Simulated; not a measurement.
# NaI (Fm-3m): vibrational entropy S against temperature, fitted and tested on a withheld row

System: NaI (Fm-3m), 1 Na and 1 I in the cell. Cell as run: a = 4.616, b = 4.616, c = 4.616 Å, angles 60.0, 60.0, 60.0°, 2 atoms. From the study “Lattice dynamics of NaI (Fm-3m)”.

Method: DFT PBE, scalar-relativistic, plane waves, PAW. Settings shared by all rows: cutoff 420 eV, 8×8×8 k-mesh, 4×4×4 q-mesh, fixed occupations. Without the field, the optical modes at Γ form one degenerate level at 103 cm⁻¹. With the macroscopic field of the longitudinal modes the top of the zone-centre spectrum lies at 163 cm⁻¹, against 103 cm⁻¹ without it. Spin-orbit coupling is left out, which can matter for the heavy elements here. These are harmonic frequencies at zero temperature: anharmonic shifts, linewidths and thermal expansion are left out.

Harmonic thermodynamic functions per atom, from the density of states. Interpolated from a 4×4×4 q mesh.

Computed values, one withheld:

| temperature (K) | vibrational entropy S (J/mol-atom/K) |
| --- | --- |
| 0 | 0.00 |
| 50 | 11.60 |
| 100 | 24.90 |
| 200 | 40.97 |
| 300 | 50.84 |
| 400 | 57.93 |
| 500 | 63.45 |
| 600 | 67.98 |
| 700 | 71.81 |
| 800 | 75.13 |
| 900 | 78.06 |
| 1000 | ? |

What vibrational entropy S should the row at temperature = 1000 K hold? Fit a suitable law to the other rows.

**Law.** At high temperature the harmonic entropy is S = 3R [ln(T/θ₀) + 1] + b/T², with kθ₀ the geometric mean of ħω, so S − 3R ln T is a straight line in 1/T² (3R = 24.943 J/(mol K), T in K). Only rows from 300 K up are used. In symbols, S − 3R ln T = c0 + c1 (10⁴/T²), with vibrational entropy S in J/mol-atom/K.

**Fit.** Least squares on 7 rows: the means are 0.0413953 for 10⁴/T² and -91.5588 for S − 3R ln T; the sums about the means are Sxx = 0.00744136 and Sxy = 0.0136981. So c1 = Sxy/Sxx = 1.8408 and c0 = -91.5588 − c1 × 0.0413953 = -91.635.

| temperature (K) | 10⁴/T² | S − 3R ln T | computed | fit | computed − fit |
| --- | --- | --- | --- | --- | --- |
| 300 | 0.11111 | -91.4317 | 50.84 | 50.841 | -0.001 |
| 400 | 0.0625 | -91.5175 | 57.93 | 57.928 | 0.002 |
| 500 | 0.04 | -91.5635 | 63.45 | 63.452 | -0.002 |
| 600 | 0.027778 | -91.5812 | 67.98 | 67.977 | 0.003 |
| 700 | 0.020408 | -91.5962 | 71.81 | 71.809 | 0.001 |
| 800 | 0.015625 | -91.6069 | 75.13 | 75.131 | -0.001 |
| 900 | 0.012346 | -91.6149 | 78.06 | 78.063 | -0.003 |

The intercept is 3R (1 − ln θ₀), so θ₀ = exp(1 − c0/3R) = 107 K, or 74.4 cm⁻¹.

**Prediction.** At temperature = 1000 K, 10⁴/T² = 0.01, the fit gives S − 3R ln T = -91.6166, so the law predicts 80.686 J/mol-atom/K. The computed value is 80.69 J/mol-atom/K, within one unit of its last digit of the prediction. The row lies beyond the fitted rows, so this is an extrapolation.

Measured cost: 1.7 min on 4 threads of Arm Neoverse V2, shared host (DFPT phonons, PBE, NaI, 2 atoms, k-mesh 8×8×8, cutoff 420 eV, q-mesh 4×4×4).

[Hosts, paths, dates, database ids (printed as entryN), source tags and the programs' standing remarks are cut or masked in the printed files.]
